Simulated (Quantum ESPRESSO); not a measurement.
## Monolayer GaS: surface electronic structure

Aim: the bands that angle-resolved photoemission would see on monolayer GaS, and the vacuum level.

Method: DFT, PBE, plane waves, ultrasoft GBRV pseudopotentials, scalar-relativistic, in the first sound run; inputs show where later runs differ, in Quantum ESPRESSO 7.5.

Most raw output is cut from this account.

### Step 1. Set-up

The structure is hexagonal, space group P6_3/mmc (No. 194). The conventional cell has a = 3.585 Å, b = 3.585 Å, c = 15.500 Å, α = 90.00°, β = 90.00°, γ = 120.00°. Nearest to Ga lie 3 S at 2.34 Å and 1 Ga at 2.48 Å. S has 3 Ga at 2.34 Å nearest. Farther neighbours and most contacts between anions are not listed.

Structure file:

```cif
data_structure
_symmetry_space_group_name_H-M 'P 1'
_symmetry_Int_Tables_number 1
_cell_length_a 3.5850
_cell_length_b 3.5850
_cell_length_c 15.5000
_cell_angle_alpha 90.000
_cell_angle_beta 90.000
_cell_angle_gamma 120.000
_cell_volume 172.52
loop_
_atom_site_label
_atom_site_type_symbol
_atom_site_fract_x
_atom_site_fract_y
_atom_site_fract_z
_atom_site_occupancy
Ga1 Ga 0.66667 0.33333 0.83000 1
Ga2 Ga 0.33333 0.66667 0.33000 1
Ga3 Ga 0.66667 0.33333 0.67000 1
Ga4 Ga 0.33333 0.66667 0.17000 1
S5 S 0.66667 0.33333 0.40000 1
S6 S 0.33333 0.66667 0.90000 1
S7 S 0.66667 0.33333 0.10000 1
S8 S 0.33333 0.66667 0.60000 1
```

### Step 2. The crystal that the slab is cut from: self-consistent run

The crystal itself, as given and without relaxation, is the reference for what the surface changes.

The input, scf.in:

```
&control
  calculation = 'scf'
  prefix = 'pes'
  outdir = './tmp'
  pseudo_dir = './pp'
  tprnfor = .true.
  tstress = .true.
/
&system
  ibrav = 0
  nat = 8
  ntyp = 2
  ecutwfc = 40.0
  ecutrho = 200.0
  occupations = 'smearing'
  nbnd = 62
  smearing = 'fd'
  degauss = 0.00147
/
&electrons
  conv_thr = 8e-09
  mixing_beta = 0.5
  electron_maxstep = 120
/
ATOMIC_SPECIES
Ga 69.7230 ga_pbe_v1.4.uspp.F.UPF
S 32.0600 s_pbe_v1.4.uspp.F.UPF
CELL_PARAMETERS angstrom
 3.585000000 0.000000000 0.000000000
 -1.792500000 3.104701073 0.000000000
 0.000000000 0.000000000 15.500000000
ATOMIC_POSITIONS crystal
Ga 0.666666667 0.333333333 0.830000000
Ga 0.333333333 0.666666667 0.330000000
Ga 0.666666667 0.333333333 0.670000000
Ga 0.333333333 0.666666667 0.170000000
S 0.666666667 0.333333333 0.400000000
S 0.333333333 0.666666667 0.900000000
S 0.666666667 0.333333333 0.100000000
S 0.333333333 0.666666667 0.600000000
K_POINTS automatic
12 12 2 0 0 0
```

Command:

```console
> OMP_NUM_THREADS=1 mpirun -n 8 pw.x -nk 8 -in scf.in > scf.out
```

The job ended after 41 s (8 MPI ranks of Arm Neoverse V2, shared host; 5.5 min of CPU time).

This step gave:

```
free energy       : -23920.6160 eV
Fermi energy      : 7.870 eV
pressure          : 1.762 GPa
gap on the k-mesh : 1.581 eV
```

At this level the gap is 1.58 eV on the k-mesh of the self-consistent run, which can miss the band edges.

### Step 3. The crystal that the slab is cut from: levels for the DOS

The levels for the density of states are solved on the fixed potential, without another SCF cycle.

nscf.in, as its differences from scf.in of step 2:

```diff
@@ -1,3 +1,3 @@
 &control
-  calculation = 'scf'
+  calculation = 'nscf'
   prefix = 'pes'
@@ -5,4 +5,3 @@
   pseudo_dir = './pp'
-  tprnfor = .true.
-  tstress = .true.
+  verbosity = 'high'
 /
@@ -23,2 +22,3 @@
   electron_maxstep = 120
+  diago_full_acc = .true.
 /
@@ -41,2 +41,2 @@
 K_POINTS automatic
-12 12 2 0 0 0
+12 12 4 0 0 0
```

Command:

```console
> OMP_NUM_THREADS=1 mpirun -n 8 pw.x -nk 8 -in nscf.in > nscf.out
```

Run time: 61 s. Hardware: 8 MPI ranks; 8.1 min of CPU time.

Numbers from this step:

| Item | Value |
| --- | --- |
| Fermi energy | 7.700 eV |

### Step 4. Projected DOS and spectra

projwfc.x splits the states by atom and shell, which the spectra need, since each shell has its own cross section.

The input, projwfc.in:

```
&projwfc
  prefix = 'pes'
  outdir = './tmp'
  filpdos = 'pes'
  ngauss = 0
  degauss = 0.00735
  DeltaE = 0.05
  Emin = -22.3
  Emax = 19.7
/
```

Command:

```console
> OMP_NUM_THREADS=1 mpirun -n 8 projwfc.x -nk 8 -in projwfc.in > projwfc.out
```

The job ended after 2.2 s (8 MPI ranks).

This step gave:

* zero of energy: valence-band maximum
* gap from the DOS mesh: 1.581 eV
* share of occupied states in no projected shell: 0.0023 of the occupied states in the window

Simulated valence spectra by photon energy, shown to 13 eV, since a deeper line would dwarf them at some energies; the 100 % can be that line's tail at the edge; this run's widths, added to any smearing of the DOS itself: Gaussian 0.15 eV, Lorentzian 0.1 eV plus 0.05 an eV of depth. Table of intensity by binding energy, zero at the valence-band maximum; values in % of the maximum within 13 eV:

| binding energy (eV) | 21.2 eV | 40.8 eV | 150 eV | 1486.7 eV | 5950 eV |
| --- | --- | --- | --- | --- | --- |
| -1 | 0.871 | 1.39 | 1.25 | 1.12 | 0.745 |
| 0 | 4.35 | 3.97 | 2.55 | 2.77 | 2.34 |
| 1 | 31.5 | 23.5 | 11.6 | 16.1 | 16.9 |
| 2 | 64.5 | 46.2 | 23.0 | 28.0 | 23.7 |
| 3 | 86.3 | 61.7 | 30.6 | 36.1 | 28.1 |
| 4 | 55.7 | 42.4 | 20.9 | 28.5 | 28.3 |
| 5 | 15.1 | 15.0 | 8.37 | 12.0 | 15.3 |
| 6 | 17.1 | 19.2 | 10.4 | 17.7 | 27.7 |
| 7 | 20.7 | 26.8 | 13.9 | 28.0 | 51.1 |
| 8 | 3.47 | 8.00 | 6.91 | 7.82 | 9.38 |
| 9 | 1.02 | 7.13 | 7.90 | 6.73 | 4.69 |
| 10 | 0.546 | 9.98 | 11.5 | 9.47 | 5.84 |
| 11 | 0.354 | 17.8 | 19.5 | 17.2 | 12.0 |
| 12 | - | 60.5 | 52.3 | 62.1 | 63.3 |

The spectra weight each projected shell by its atomic cross section (Dirac–Hartree–Slater) and angular factor, for unpolarised light with the analyser at 54.7° from the beam. Broadening, on top of any smearing of the DOS itself: a Gaussian of 0.15 eV and a Lorentzian of 0.1 eV plus 0.05 times the binding energy (full widths). Curves are cut 10 eV under the photon energy, above any shell that the free atom's threshold puts out of reach, or at the lower edge of the window: 11.2 eV at 21.2 eV, 16.9 eV at 40.8 eV, 16.9 eV at 150 eV, 16.9 eV at 1486.7 eV and 16.9 eV at 5950 eV. Dipole terms alone, which is rough above 3 keV; no background, satellites or final-state effects.

How the area divides among the shells (%):

| shell | 21.2 eV | 40.8 eV | 150 eV | 1486.7 eV | 5950 eV |
| --- | --- | --- | --- | --- | --- |
| Ga 4p | 9.8 | 1.2 | 0.2 | 2.1 | 4.7 |
| Ga 3d | 0.0 | 78.3 | 92.5 | 79.5 | 40.2 |
| Ga 4s | 0.2 | 1.5 | 0.4 | 3.4 | 19.1 |
| S 3s | 0.0 | 7.0 | 1.8 | 9.0 | 30.2 |
| S 3p | 90.1 | 12.0 | 5.1 | 6.1 | 5.9 |

Cross sections used, in Mb an electron:

| shell | 21.2 eV | 40.8 eV | 150 eV | 1486.7 eV | 5950 eV |
| --- | --- | --- | --- | --- | --- |
| Ga 4p | 0.35 | 0.035 | 0.0076 | 2.1e-4 | 5.0e-6 |
| Ga 3d | - | 0.40 | 0.57 | 0.0015 | 7.6e-6 |
| Ga 4s | 0.0091 | 0.067 | 0.022 | 5.8e-4 | 3.3e-5 |
| S 3s | - | 0.21 | 0.067 | 9.8e-4 | 3.4e-5 |
| S 3p | 1.1 | 0.14 | 0.071 | 2.5e-4 | 2.5e-6 |

### Step 5. Relaxing the atoms

System of this step: GaS. The cell holds 4 atoms: 2 S and 2 Ga. Cell: a = 3.585 Å, b = 3.585 Å, c = 19.650 Å, α = 90.0°, β = 90.0°, γ = 120.0°. It derives from GaS. How the cell was made: sheets cut from a layered crystal; 1 sheet. Regions: L1, 1 atom (1 S); L2, 1 atom (1 Ga); L3, 1 atom (1 Ga); rest, 1 atom (1 S). Vacuum lies along c.

The cut or typed positions aren't at rest, and spectra shift with geometry, so the relaxation comes first. A dispersion term is on.

The input, relax.in:

```
&control
  calculation = 'vc-relax'
  prefix = 'pes'
  outdir = './tmp'
  pseudo_dir = './pp'
  tprnfor = .true.
  nstep = 45
  forc_conv_thr = 0.00117
/
&system
  ibrav = 0
  nat = 4
  ntyp = 2
  ecutwfc = 40.0
  ecutrho = 200.0
  occupations = 'smearing'
  nbnd = 33
  smearing = 'fd'
  degauss = 0.00147
  vdw_corr = 'dft-d3'
  dftd3_version = 4
/
&electrons
  conv_thr = 4e-09
  mixing_beta = 0.3
  electron_maxstep = 120
  mixing_mode = 'local-TF'
/
&ions
/
&cell
  cell_dofree = '2Dxy'
/
ATOMIC_SPECIES
S 32.0600 s_pbe_v1.4.uspp.F.UPF
Ga 69.7230 ga_pbe_v1.4.uspp.F.UPF
CELL_PARAMETERS angstrom
 3.585000000 0.000000000 0.000000000
 -1.792500000 3.104701073 0.000000000
 0.000000000 0.000000000 19.650000000
ATOMIC_POSITIONS crystal
S 0.666666667 0.333333333 0.618320611
Ga 0.333333333 0.666666667 0.563104326
Ga 0.333333333 0.666666667 0.436895674
S 0.666666667 0.333333333 0.381679389
K_POINTS automatic
6 6 1 0 0 0
```

Command:

```console
> OMP_NUM_THREADS=1 mpirun -n 8 pw.x -nk 4 -in relax.in > relax.out
```

Elapsed: 54 s, on 8 MPI ranks.

Relaxation path:

| step | energy less that of the first step (eV) | largest force (eV/Å) | volume (Å³) |
| --- | --- | --- | --- |
| 1 | 0.0000 | 0.2853 | 218.71 |
| 2 | -0.0028 | 0.1489 | 218.79 |
| 3 | -0.0037 | 0.0358 | 218.81 |
| 4 | -0.0037 | 0.0302 | 218.75 |
| 5 | -0.0038 | 0.0249 | 218.69 |
| 6 | -0.0039 | 0.0173 | 218.60 |
| 7 | -0.0037 | 0.0173 | 218.60 |

| cell as run | before | after | change |
| --- | --- | --- | --- |
| a (Å) | 3.585 | 3.584 | -0.0 % |
| b (Å) | 3.585 | 3.584 | -0.0 % |

The atoms that moved most (Å, along periodic axes as changes of fractional coordinates times the final cell, across vacuum about the mean position):

| atom | dx | dy | dz | length |
| --- | --- | --- | --- | --- |
| Ga2 | 0.000 | 0.000 | -0.013 | 0.013 |
| Ga3 | 0.000 | 0.000 | 0.013 | 0.013 |

The relaxed structure:

```xyz
4
Lattice="3.5841 0.0000 0.0000 -1.7920 3.1039 0.0000 0.0000 0.0000 19.6500" Properties=species:S:1:pos:R:3
S     1.7920    1.0346   12.1506
Ga    0.0000    2.0693   11.0516
Ga    0.0000    2.0693    8.5984
S     1.7920    1.0346    7.4994
```

A gap read on the k-mesh alone can miss the band edges.

Numbers from this step:

- free energy: -11961.1713 eV
- Fermi energy: -0.1043 eV
- pressure: -0.1040 GPa
- gap on the k-mesh: 2.570 eV

The relaxation ends with a largest force of 0.017 eV/Å.

### Step 6. Self-consistent run

The self-consistent run comes first.

The input, scf.in:

```
&control
  calculation = 'scf'
  prefix = 'pes'
  outdir = './tmp'
  pseudo_dir = './pp'
  tprnfor = .true.
/
&system
  ibrav = 0
  nat = 4
  ntyp = 2
  ecutwfc = 40.0
  ecutrho = 200.0
  occupations = 'smearing'
  nbnd = 33
  smearing = 'fd'
  degauss = 0.00147
/
&electrons
  conv_thr = 4e-09
  mixing_beta = 0.3
  electron_maxstep = 120
  mixing_mode = 'local-TF'
/
ATOMIC_SPECIES
S 32.0600 s_pbe_v1.4.uspp.F.UPF
Ga 69.7230 ga_pbe_v1.4.uspp.F.UPF
CELL_PARAMETERS angstrom
 3.584067410 0.000000000 0.000000000
 -1.792033710 3.103893430 0.000000000
 0.000000000 0.000000000 19.650000000
ATOMIC_POSITIONS crystal
S 0.666666670 0.333333330 0.618352470
Ga 0.333333330 0.666666670 0.562423540
Ga 0.333333330 0.666666670 0.437576460
S 0.666666670 0.333333330 0.381647530
K_POINTS automatic
12 12 1 0 0 0
```

Command:

```console
> OMP_NUM_THREADS=1 mpirun -n 8 pw.x -nk 8 -in scf.in > scf.out
```

It took 25 s on 8 MPI ranks.

This step gave:

| Property | Result |
| --- | --- |
| free energy | -11960.3542 eV |
| Fermi energy | 0.1305 eV |
| gap on the k-mesh | 2.569 eV |

### Step 7. Planar potential and vacuum level

pp.x writes the bare plus Hartree potential and average.x takes its planar mean, whose flat part in the vacuum is the vacuum level.

The input, pp.in:

```
&inputpp
  prefix = 'pes'
  outdir = './tmp'
  filplot = 'v.dat'
  plot_num = 11
/
```

The input, average.in:

```
1
v.dat
1.0
400
3
3.779
```

Command:

```console
> OMP_NUM_THREADS=1 pp.x -in pp.in > pp.out
> OMP_NUM_THREADS=1 average.x < average.in > average.out
```

The job ended after 1.9 s (1 MPI rank).

This step gave:

```yaml
ionisation_potential_upper_face: 6.286 eV
upper_vacuum_level_less_the_lowest_empty_level_kohn_sham_affinity: 3.716 eV
ionisation_potential_lower_face: 6.286 eV
```

From the valence-band maximum. The planar mean, electrostatic potential by z:

| z (Å) | planar mean, electrostatic potential (eV) |
| --- | --- |
| 0.0 | 6.29 |
| 0.5 | 6.29 |
| 1.0 | 6.29 |
| 1.5 | 6.29 |
| 2.0 | 6.29 |
| 2.5 | 6.29 |
| 3.0 | 6.29 |
| 3.5 | 6.29 |
| 4.0 | 6.28 |
| 4.5 | 6.28 |
| 5.0 | 6.27 |
| 5.5 | 6.20 |
| 6.0 | 5.89 |
| 6.5 | 4.41 |
| 7.0 | -2.13 |
| 7.5 | -10.3 |
| 8.0 | -8.48 |
| 8.5 | -8.50 |
| 9.0 | -4.92 |
| 9.5 | 1.72 |
| 10.0 | 2.51 |
| 10.5 | -2.63 |
| 11.0 | -8.16 |
| 11.5 | -8.14 |
| 12.0 | -10.4 |
| 12.5 | -5.41 |
| 13.0 | 3.30 |
| 13.5 | 5.65 |
| 14.0 | 6.15 |
| 14.5 | 6.26 |
| 15.0 | 6.28 |
| 15.5 | 6.28 |
| 16.0 | 6.29 |
| 16.5 | 6.29 |
| 17.0 | 6.29 |
| 17.5 | 6.29 |
| 18.0 | 6.29 |
| 18.5 | 6.29 |
| 19.0 | 6.29 |
| 19.5 | 6.29 |

[end of part 1 of 3]

[Logs are printed without paths, hosts, clocks, repeated set-up lines and the standing remarks that a program may print on its own settings, such as how far it seeks lower states.]

[Hosts, paths, dates, database ids (printed as entryN), source tags and the programs' standing remarks are cut or masked in the printed files.]

[Maps of the electrostatic potential energy from the unnamed code leave out the sawtooth potential of an applied field or a dipole correction, so their vacuum need not be flat; work functions include it.]
